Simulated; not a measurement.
# A breaking trace: apex to apex contact, between Pd (111) faces with pyramids, part 3 of 3

Aim: conductance and force as the electrodes are drawn apart.

The experiment to be reproduced. The histogram of clean palladium break junctions peaks at about 1.8 G0 for a one-atom contact (Csonka et al., Phys. Rev. Lett. (2004), arXiv:cond-mat/0404538).

DFT PBE, plane waves, PAW; relaxation of a junction, electrodes held but for their tips (the session's first sound run).

So far, conductance of the junction (G₀): step 3 (transmission between the leads, displacement 0 Å) 2.15; step 7 (displacement 0.6 Å) 1.51; step 9 (displacement 0.9 Å) 0.724; step 11 (displacement 1.2 Å) 0.338; step 13 (displacement 1.5 Å) 0.165.

## (15) Transmission, displacement 1.9 Å

This step: DFT PBE, plane waves, PAW; transmission of a junction between electrodes.

input.yaml

```yaml
crystal:
  lattice:
    - [8.3580021536, 0.0, 0.0]
    - [4.1790010768, 7.2382421899, 0.0]
    - [0.0, 0.0, 24.5617747831]
  atoms:
    - { symbol: Pd, position: [0.722222222, 0.722222222, 0.0] }
    - { symbol: Pd, position: [0.722222222, 0.055555556, 0.0] }
    - { symbol: Pd, position: [0.722222222, 0.388888889, 0.0] }
    - { symbol: Pd, position: [0.055555556, 0.722222222, 0.0] }
    - { symbol: Pd, position: [0.0555555557, 0.0555555557, 0.0] }
    - { symbol: Pd, position: [0.0555555557, 0.3888888887, 0.0] }
    - { symbol: Pd, position: [0.388888889, 0.722222222, 0.0] }
    - { symbol: Pd, position: [0.3888888887, 0.0555555557, 0.0] }
[... 50 atom lines left out ...]
    - { symbol: Pd, position: [0.944444444, 0.277777778, 0.907386169] }
    - { symbol: Pd, position: [0.277777778, 0.611111111, 0.907386169] }
    - { symbol: Pd, position: [0.277777778, 0.944444444, 0.907386169] }
    - { symbol: Pd, position: [0.277777778, 0.277777778, 0.907386169] }
kpoints:
  mp_grid: { grid: [4, 4, 1] }
scf:
  occupations: { method: fermi_dirac, width: 0.1 }
hamiltonian:
  xc: pbe
output:
  transmission:
    leads: [[53, 0]]
    e_range: [-0.42, 0.42]
    de: 0.035
    kmesh: [4, 4]
  write_potential: true
  write_density: true
  volumetric_format: npy
```

Run with:

```console
$ dft run input.yaml --threads 16 --pin off --max-ram 61440MiB --backend cuda --events-out ev --progress --plain --runs-dir out --max-vram 78GiB
```

Elapsed: 97 s, on 1 × NVIDIA GB200 with 16 threads of Arm Neoverse V2, shared host; peak memory 6.5 GiB.

The conductance is 0.0654 G₀. The conductance is 0.40 times that of the last run that gave one. The lead's Hamiltonian steps by 59.0 meV, which the program calls too much for a lead. The largest term of the program's error estimate is 122 %, from band edges of the leads and from resonances.

## (16) Relaxing the junction, displacement 2.4 Å

This step: DFT PBE, plane waves, PAW; relaxation of a junction, electrodes held but for their tips.

The electrodes are moved to a displacement of 2.4 Å, starting from the last relaxed geometry, with the added length put in thirds behind each tip atom and into one gap between the tips; the free atoms then relax.

The cell differs from the one that the last finished run ended in (c 24.562 → 25.062 Å).

input.yaml

```yaml
crystal:
  lattice:
    - [8.3580021536, 0.0, 0.0]
    - [4.1790010768, 7.2382421899, 0.0]
    - [0.0, 0.0, 25.0617747831]
  atoms:
    - { symbol: Pd, position: [0.722222222, 0.722222222, 0.0] }
    - { symbol: Pd, position: [0.722222222, 0.055555556, 0.0] }
    - { symbol: Pd, position: [0.722222222, 0.388888889, 0.0] }
    - { symbol: Pd, position: [0.055555556, 0.722222222, 0.0] }
    - { symbol: Pd, position: [0.055555556, 0.055555556, 0.0] }
    - { symbol: Pd, position: [0.055555556, 0.388888889, 0.0] }
    - { symbol: Pd, position: [0.388888889, 0.722222222, 0.0] }
    - { symbol: Pd, position: [0.388888889, 0.055555556, 0.0] }
[... 50 atom lines left out ...]
    - { symbol: Pd, position: [0.944444444, 0.277777778, 0.90923388] }
    - { symbol: Pd, position: [0.277777778, 0.611111111, 0.90923388] }
    - { symbol: Pd, position: [0.277777778, 0.944444444, 0.90923388] }
    - { symbol: Pd, position: [0.277777778, 0.277777778, 0.90923388] }
kpoints:
  mp_grid: { grid: [2, 2, 1] }
scf:
  occupations: { method: fermi_dirac, width: 0.1 }
hamiltonian:
  xc: pbe
relax:
  constraints:
    - { sites: [0, 1, 2, 3, 4, 5, 6, 7, 8, 9, 10, 11, 12, 13, 14, 15, 16, 17, 18, 19, 20, 21, 22, 23, 24, 25, 26, 35, 36, 37, 38, 39, 40, 41, 42, 43, 44, 45, 46, 47, 48, 49, 50, 51, 52, 53, 54, 55, 56, 57, 58, 59, 60, 61] }
  f_tol: 0.05
  max_steps: 45
```

Wall time 3.6 s (1 × NVIDIA GB200 with 16 threads); peak memory 1.6 GiB.

The largest force component on a free atom ends at 0.023 eV/Å, under the limit of 0.05. The apex atoms end 5.34 Å apart.

## (17) The series together

Times are for 1 × NVIDIA GB200 with 16 threads of Arm Neoverse V2, shared host. Results by setting:

```
no.  displacement (Å)  energy at zero smearing less the lowest (eV)   time  memory (GiB)
  1                 0                                             0  3.5 s           1.6
  2               0.3                                        0.2901  3.1 s           1.5
  3               0.6                                        0.5461  5.3 s           1.6
  4               0.9                                        0.6780  4.5 s           1.5
  5               1.2                                        0.7427  3.8 s           1.5
  6               1.5                                        0.7761  5.8 s           1.6
  7               1.9                                        0.7966  3.5 s           1.6
  8               2.4                                        0.8094  3.6 s           1.6
```

## (18) Transmission, displacement 2.4 Å

This step: DFT PBE, plane waves, PAW; transmission of a junction between electrodes.

input.yaml

```yaml
crystal:
  lattice:
    - [8.3580021536, 0.0, 0.0]
    - [4.1790010768, 7.2382421899, 0.0]
    - [0.0, 0.0, 25.0617747831]
  atoms:
    - { symbol: Pd, position: [0.722222222, 0.722222222, 0.0] }
    - { symbol: Pd, position: [0.722222222, 0.055555556, 0.0] }
    - { symbol: Pd, position: [0.722222222, 0.388888889, 0.0] }
    - { symbol: Pd, position: [0.055555556, 0.722222222, 0.0] }
    - { symbol: Pd, position: [0.0555555557, 0.0555555557, 0.0] }
    - { symbol: Pd, position: [0.0555555557, 0.3888888887, 0.0] }
    - { symbol: Pd, position: [0.388888889, 0.722222222, 0.0] }
    - { symbol: Pd, position: [0.3888888887, 0.0555555557, 0.0] }
[... 50 atom lines left out ...]
    - { symbol: Pd, position: [0.944444444, 0.277777778, 0.90923388] }
    - { symbol: Pd, position: [0.277777778, 0.611111111, 0.90923388] }
    - { symbol: Pd, position: [0.277777778, 0.944444444, 0.90923388] }
    - { symbol: Pd, position: [0.277777778, 0.277777778, 0.90923388] }
kpoints:
  mp_grid: { grid: [4, 4, 1] }
scf:
  occupations: { method: fermi_dirac, width: 0.1 }
hamiltonian:
  xc: pbe
output:
  transmission:
    leads: [[53, 0]]
    e_range: [-0.42, 0.42]
    de: 0.035
    kmesh: [4, 4]
  write_potential: true
  write_density: true
  volumetric_format: npy
```

It took 98 s on 1 × NVIDIA GB200 with 16 threads; peak memory 6.6 GiB; 16 min of CPU time.

The conductance is 0.0217 G₀. The conductance is 0.33 times that of the last run that gave one. The lead's Hamiltonian steps by 59.0 meV, which the program calls too much for a lead. The largest term of the program's error estimate is 220 %, from band edges of the leads and from resonances.

## (19) Side by side

Times are for 1 × NVIDIA GB200 with 16 threads of Arm Neoverse V2, shared host. The runs compared:

```
no.  displacement (Å)  conductance at 300 K (G₀)     time  memory (GiB)
  1                 0                      2.151  4.8 min            10
  2               0.3                      2.038     99 s           6.6
  3               0.6                      1.510  1.8 min           6.1
  4               0.9                     0.7242  1.7 min           6.5
  5               1.2                     0.3377  1.7 min           6.5
  6               1.5                     0.1648  1.7 min           6.3
  7               1.9                    0.06542     97 s           6.5
  8               2.4                    0.02174     98 s           6.6
```

The runs together. The transmission by energy, zero at the Fermi level:

```
energy (eV)      0    0.3    0.9    1.2     1.9      2.4
     -0.420   2.07   1.61  0.212  0.101  0.0194  0.00625
     -0.350   2.62   1.93  0.279  0.134  0.0258  0.00830
     -0.315   2.62   2.35  0.338  0.160  0.0300  0.00949
     -0.245   2.56   2.35  0.479  0.213  0.0367   0.0114
     -0.175   2.54   2.52  0.554  0.238  0.0410   0.0128
     -0.105   2.54   2.56  0.632  0.260  0.0423   0.0131
     -0.070   2.30   2.34  0.772  0.314  0.0506   0.0159
      0.000   2.17   2.12  0.745  0.354  0.0684   0.0226
      0.035   2.17   1.97  0.602  0.325  0.0723   0.0249
      0.070   2.12   1.61  0.593  0.332  0.0769   0.0269
      0.105   1.98   1.46  0.622  0.354  0.0831   0.0291
      0.175   1.16   1.02  0.550  0.346  0.0921   0.0337
      0.245   1.01  0.956  0.538  0.344  0.0947   0.0352
      0.315  0.985  0.930  0.531  0.343  0.0970   0.0367
      0.350  0.977  0.921  0.525  0.339  0.0969   0.0369
      0.420  0.961  0.904  0.508  0.328  0.0948   0.0365
```

## (20) Results

```yaml
conductance_at_0_a: 2.15 G₀
conductance_at_0p3_a: 2.04 G₀
conductance_at_0p6_a: 1.51 G₀
conductance_at_0p9_a: 0.724 G₀
conductance_at_1p2_a: 0.338 G₀
conductance_at_1p5_a: 0.165 G₀
conductance_at_1p9_a: 0.0654 G₀
conductance_at_2p4_a: 0.0217 G₀
largest_mean_force_between_two_steps_from_the_relaxed_energies: 1.55 nN
conductance_of_the_contact_histogram_peak_measured: 1.8 G₀ (Csonka et al., Phys. Rev. Lett. (2004), arXiv:cond-mat/0404538)
```

In words: The computed conductance ahead of the peak force of 2.2 G₀ stands against 1.8 G₀ measured, 1.2 times the nearest measured value. One ideal geometry is set against a histogram over many junctions. Along the trace the conductance goes from 2.15 G₀ to 0.0217 G₀. The mean force, from the relaxations' energies at zero smearing, peaks at 1.55 nN between 0 and 0.3 Å and falls to 0.04 nN by the last step, so the contact gives way after its peak and the current then tunnels. Over the last step the conductance falls by a factor 3.0 while the apex atoms part by 0.50 Å, or 2.2 per Å; vacuum tunnelling through a barrier of 4 to 5 eV gives about 2 per Å. From the first step to the last, the distance that grows most is that between the two tip atoms, from 2.62 to 5.34 Å. The largest force falls in the first interval, so the trace may begin past the contact's plateau. Only 8 atoms are free, and every relaxation keeps 12 symmetry operations or more, which bars some slips and sideways moves. On the relaxations' thin mesh such forces are good to some tenths of a nN. Each step is relaxed from the one before without thermal motion; a real trace also samples thermal rearrangements. Transport is coherent and elastic here: the atoms are frozen, so scattering by vibrations plays no part. The free region is short: held atoms still bear up to 0.5 eV/Å after a relaxation. In 8 runs the program finds the step of the lead's Hamiltonian too large, so longer leads may change the transmission. One term of the program's error estimate for a conductance, of a junction or of the perfect wire, reaches 220 % in this session. A junction with open d shells ran without spin, and none was tried there; atoms at the junction may want a moment.

[Logs are printed without paths, hosts, clocks, repeated set-up lines and the standing remarks that a program may print on its own settings, such as how far it seeks lower states.]

[Hosts, paths, dates, database ids (printed as entryN), source tags and the programs' standing remarks are cut or masked in the printed files.]
